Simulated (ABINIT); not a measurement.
# Quasiparticle gap of AlP (P6_3mc) in ABINIT, part 3 of 3

How does a plane-wave GW calculation on AlP (P6_3mc) run from the first input to the gap?

ABINIT 10.8.3; LDA and many-body steps on it, plane waves. Known limits of the many-body steps: not at the basis limit; coarse k mesh.

So far. Step 4 (Empty states on the mesh, 3×3×2 mesh, 2097 bands): On this mesh the gap is 2.102 eV. The earlier step found 1.808 eV, so this mesh misses an edge. Step 5 (Screening, 3×3×2 mesh, 975 bands, screening to 359.2 eV): Local fields lower ε∞ by 13 %. On a Γ-centred mesh this coarse the value itself is usually too large, while a short band sum pulls it down.

**6. Self-energy, 3×3×2 mesh, 975 bands, screening to 359.2 eV**

The self-energy is evaluated for the states that the input lists, and the levels follow from it, in one-shot runs by the linearised quasiparticle equation.

This step: G0W0 on LDA, plane waves, norm-conserving pseudopotentials.

The input, run.abi:

```
acell 3*1.0 Angstrom
rprim 
  3.863482788917 0.000000000021 0.000000000000
  -1.931741394477 3.345874242275 0.000000000000
  0.000000000000 0.000000000000 6.341443150000
ntypat 2
znucl 13 15
natom 4
typat 1 1 2 2
xred 
  0.333333333333 0.666666666667 0.000069000000
  0.666666666667 0.333333333333 0.500069000000
  0.333333333333 0.666666666667 0.374931000000
  0.666666666667 0.333333333333 0.874931000000
pp_dirpath "pseudos"
pseudos "Al.upf, P.upf"
ecut 18
ngkpt 3 3 2
nshiftk 1
shiftk 0 0 0
kptopt 1
chksymbreak 0
istwfk *1
occopt 1
irdwfk 1
optdriver 4
nband 975
gwcalctyp 0
ecutsigx 18
symsigma 1
nkptgw 3
kptgw 
  0.0000000000 0.0000000000 0.0000000000
  0.3333333333 0.3333333333 0.0000000000
  0.0000000000 0.0000000000 0.5000000000
bdgw 
  7 10
  6 11
  5 10
ecuteps 13.2
irdscr 1
ppmodel 1
indata_prefix "in"
outdata_prefix "out"
tmpdata_prefix "tmp"
```

Run with:

```console
$ OMP_NUM_THREADS=1 mpirun -n 4 abinit run.abi > log
```

Numbers of over 12 decimals in the logs are rounded to 6 here.

Output:

```text
.Version 10.8.3 of ABINIT. v10.8.2 released Aug 2026.

 Symmetries : space group P6_3 m c (#186); Bravais hP (primitive hexag.)
[... echo of the input left out ...]
== DATASET  1 ==================================================================
-   mpi_nproc: 4, omp_nthreads: 1 (-1 if OMP is not activated)

--- !DatasetInfo
iteration_state: {dtset: 1, }
dimensions: {natom: 4, nkpt: 6, mband: 975, nsppol: 1, nspinor: 1, nspden: 1, mpw: 2040, }
cutoff_energies: {ecut:  18.0, pawecutdg:  -1.0, }
electrons: {nelect:   1.60000000E+01, charge:   0.00000000E+00, occopt:   1.00000000E+00, tsmear:   1.00000000E-02, }

 SIGMA: Calculation of the GW corrections

 Based on a program developped by R.W. Godby, V. Olevano, G. Onida, and L. Reining.
 Incorporated in ABINIT by V. Olevano, G.-M. Rignanese, and M. Torrent.
.Using double precision arithmetic ; gwpc =  8

[... cell and pseudopotentials left out ...]
--------------------------------------------------------------------------------

 ==== K-mesh for the wavefunctions ====
 Number of points in the irreducible wedge :     6
[... list of points left out ...]
 Together with 12 symmetry operations and time-reversal symmetry
 yields    18 points in the full Brillouin Zone.

 ==== Q-mesh for screening function ====
 Number of points in the irreducible wedge :     6
[... list of points left out ...]
 Together with 12 symmetry operations and time-reversal symmetry
 yields    18 points in the full Brillouin Zone.

 vcoul_init : cutoff-mode = AUXILIARY_FUNCTION
 q-points for optical limit:   1
     1)      0.000010    0.000020    0.000030
 setmesh: FFT mesh size selected  =    27x   27x   48
          total number of points  =        34992

 Number of electrons calculated from density =   16.0000; Expected =   16.0000
 average of density, n =  0.028923
 r_s =    2.0209
 omega_plasma =   16.4051 [eV]

 === KS Band Gaps ===
  >>>> For spin  1
   Minimum direct gap =   2.2566 [eV], located at k-point      :   0.0000  0.0000  0.0000
   Fundamental gap    =   2.1020 [eV], Top of valence bands at :   0.0000  0.0000  0.0000
                                       Bottom of conduction at :   0.3333  0.3333  0.0000
 SIGMA fundamental parameters:
 PLASMON POLE MODEL  1
 number of plane-waves for SigmaX                 1985
 number of plane-waves for SigmaC and W           1273
 number of plane-waves for wavefunctions          1985
 number of bands                                   975
 number of independent spin polarizations            1
 number of spinorial components                      1
 number of k-points in IBZ                           6
 number of q-points in IBZ                           6
 number of symmetry operations                      12
 number of k-points in BZ                           18
 number of q-points in BZ                           18
 number of frequencies for dSigma/dE                 9
 frequency step for dSigma/dE [eV]                0.25
 number of omega for Sigma on real axis              0
 max omega for Sigma on real axis  [eV]           0.00
 zcut for avoiding poles [eV]                     0.10

 EPSILON^-1 parameters (SCR file):
 dimension of the eps^-1 matrix on file           1273
 dimension of the eps^-1 matrix used              1273
 number of plane-waves for wavefunctions          1985
 number of bands                                   975
 number of q-points in IBZ                           6
 number of frequencies                               2
 number of real frequencies                          1
 number of imag frequencies                          1

 matrix elements of self-energy operator (all in [eV])

 Perturbative Calculation

--- !SelfEnergy_ee
iteration_state: {dtset: 1, }
kpoint     : [   0.000,    0.000,    0.000, ]
spin       : 1
KS_gap     :    2.257
QP_gap     :    3.292
Delta_QP_KS:    1.035
data: !SigmaeeData |
     Band     E0 <VxcDFT>   SigX SigC(E0)      Z dSigC/dE  Sig(E)    E-E0       E
        7   4.125 -11.863 -14.118   1.212   0.765  -0.308 -12.661  -0.798   3.327
        8   4.125 -11.863 -14.118   1.212   0.765  -0.308 -12.661  -0.798   3.327
        9   6.382  -9.607  -5.102  -4.202   0.783  -0.278  -9.370   0.237   6.619
       10   7.173 -10.176  -5.506  -4.468   0.778  -0.285 -10.018   0.157   7.331

--- !SelfEnergy_ee
iteration_state: {dtset: 1, }
kpoint     : [   0.333,    0.333,    0.000, ]
spin       : 1
KS_gap     :    4.560
QP_gap     :    5.537
Delta_QP_KS:    0.977
data: !SigmaeeData |
     Band     E0 <VxcDFT>   SigX SigC(E0)      Z dSigC/dE  Sig(E)    E-E0       E
        6   1.501 -10.566 -13.352   1.821   0.759  -0.317 -11.299  -0.733   0.768
        7   1.501 -10.566 -13.352   1.821   0.759  -0.317 -11.299  -0.733   0.768
        8   1.667 -10.640 -13.428   1.762   0.759  -0.318 -11.418  -0.779   0.889
        9   6.227  -8.291  -4.201  -3.841   0.796  -0.257  -8.092   0.198   6.426
       10  10.133 -10.702  -5.455  -4.997   0.760  -0.316 -10.512   0.190  10.323
       11  10.133 -10.702  -5.455  -4.997   0.760  -0.316 -10.512   0.190  10.323

--- !SelfEnergy_ee
iteration_state: {dtset: 1, }
kpoint     : [   0.000,    0.000,    0.500, ]
spin       : 1
KS_gap     :    3.589
QP_gap     :    4.645
Delta_QP_KS:    1.055
data: !SigmaeeData |
     Band     E0 <VxcDFT>   SigX SigC(E0)      Z dSigC/dE  Sig(E)    E-E0       E
        5   3.612 -11.627 -14.105   1.408   0.763  -0.311 -12.443  -0.816   2.796
        6   3.612 -11.627 -14.105   1.408   0.763  -0.311 -12.443  -0.816   2.796
        7   3.612 -11.627 -14.105   1.408   0.763  -0.311 -12.443  -0.816   2.796
        8   3.612 -11.627 -14.105   1.408   0.763  -0.311 -12.443  -0.816   2.796
        9   7.201  -9.650  -4.949  -4.393   0.780  -0.282  -9.410   0.240   7.441
       10   7.201  -9.650  -4.949  -4.393   0.780  -0.282  -9.410   0.240   7.441

== END DATASET(S) ==============================================================
================================================================================

 -outvars: echo values of variables after computation  --------
           etotal      0.0000000000E+00
            nband         975
             nkpt           6
          spgroup         186
 [... the other variables as echoed above ...]

 Calculation completed.
```

It took 32 min on 4 MPI ranks of Arm Neoverse V1, shared host; peak memory 6.1 GiB; 2.1 h of CPU time.

This step gave:

| Quantity | Value |
| --- | --- |
| G0W0 gap on the points computed | 3.099 eV |
| starting gap on the mesh | 2.102 eV |
| k of the valence top | 0, 0, 0 |
| k of the conduction bottom | 0.3333, 0.3333, 0 |
| Z at the valence top | 0.765 |
| Z at the conduction bottom | 0.796 |
| least direct G0W0 gap on the computed points | 3.292 eV |

The gap on the mesh goes from 2.10 eV to 3.10 eV, a correction of +1.00 eV. The start differs from the 1.81 eV found before because the two sample other k points.

Limits: finite bands, cutoff and mesh; coarse k mesh. v1 is the top filled band, c1 the lowest empty one. Levels before and after the correction, in eV, zero at the valence-band top of each column:

|  | conduction bottom | valence top |
| --- | --- | --- |
| Kohn-Sham | 2.10 | 0.00 |
| G0W0 | 3.10 | 0.00 |

|  | level | energy (eV) |
| --- | --- | --- |
| Kohn-Sham | Γ v2-v1 | 0.000 |
| Kohn-Sham | Γ c1 | 2.257 |
| Kohn-Sham | Γ c2 | 3.048 |
| Kohn-Sham | (0.333 0.333 0) v3-v2 | -2.624 |
| Kohn-Sham | (0.333 0.333 0) v1 | -2.458 |
| Kohn-Sham | (0.333 0.333 0) c1 | 2.102 |
| Kohn-Sham | (0.333 0.333 0) c2-c3 | 6.008 |
| G0W0 | Γ v2-v1 | 0.000 |
| G0W0 | Γ c1 | 3.292 |
| G0W0 | Γ c2 | 4.004 |
| G0W0 | (0.333 0.333 0) v3-v2 | -2.559 |
| G0W0 | (0.333 0.333 0) v1 | -2.438 |
| G0W0 | (0.333 0.333 0) c1 | 3.099 |
| G0W0 | (0.333 0.333 0) c2-c3 | 6.996 |

**7. Where the time went**

Times are wall times on 4 MPI ranks of Arm Neoverse V1, shared host, good to a factor of about two.

| step | time | share | memory (GiB) |
| --- | --- | --- | --- |
| ground state | 7.7 s | 0 % | 0.27 |
| bands along the symmetry lines | 11 s | 0 % | 0.27 |
| empty states on the mesh | 25 s | 1 % | 1.3 |
| screening | 8.4 min | 20 % | 4.0 |
| self-energy | 32 min | 78 % | 6.1 |

**8. Summary of results**

```yaml
lda_gap: 1.81 eV, indirect
g0w0_gap_on_the_mesh: 3.10 eV
g0w0_gap_over_the_zone_rigid_shift: 2.80 eV
gw_settings: 3×3×2 mesh, 975 bands, screening to 359.2 eV, Godby-Needs plasmon pole
known_limits: not at the basis limit; coarse k mesh
```

In words: G0W0 moves the gap on the mesh from 2.10 eV to 3.10 eV (+1.00 eV), with Z of 0.77 and 0.80 at the edges. The mesh misses the band edges by 0.29 eV in all; a rigid shift gives 2.80 eV for the zone. Local fields lower the RPA ε∞ on this mesh from 13.59 to 11.88; a Γ-centred mesh this coarse tends to raise both, most where the direct gap is narrow, while a short band sum lowers them. Only 3 of the mesh's irreducible points were corrected, so a valley elsewhere could overtake. The dearest step here is «self-energy». Bands and cutoff are finite, so the gap is not at the basis limit. The miss can reach some tenths of an eV and take either sign; the mesh is an error of its own. In the G0W0 run levels were corrected at 3 k points alone, so a gap called «on the mesh» is the least over those, and an edge elsewhere would be missed. A denser mesh or path gives a starting gap of 1.81 eV: the GW mesh misses a band edge, so its gaps are not the fundamental one. The 3×3×2 mesh is coarse for this cell, which bears on the long-range parts of exchange and screening.

[Paths, hosts, dates, memory and timing lines, banners, echoed tables and standing remarks are left out of the program output.]

[Logs are printed without paths, hosts, clocks, repeated set-up lines and the standing remarks that a program may print on its own settings, such as how far it seeks lower states.]

[Runs of the session that timed out or met a known fault of the program may be left out.]

[Hosts, paths, dates, database ids (printed as entryN), source tags and the programs' standing remarks are cut or masked in the printed files.]

[G0W0 gaps are taken among the corrected bands and points alone; a level outside them can change the order at an edge.]

[Where the unnamed code stands beside ABINIT at settings called matched, ABINIT's density can come from a denser mesh and the files from another edition; pairs whose starting gaps differed by over 0.03 eV were left out, so agreement reads better than it is.]
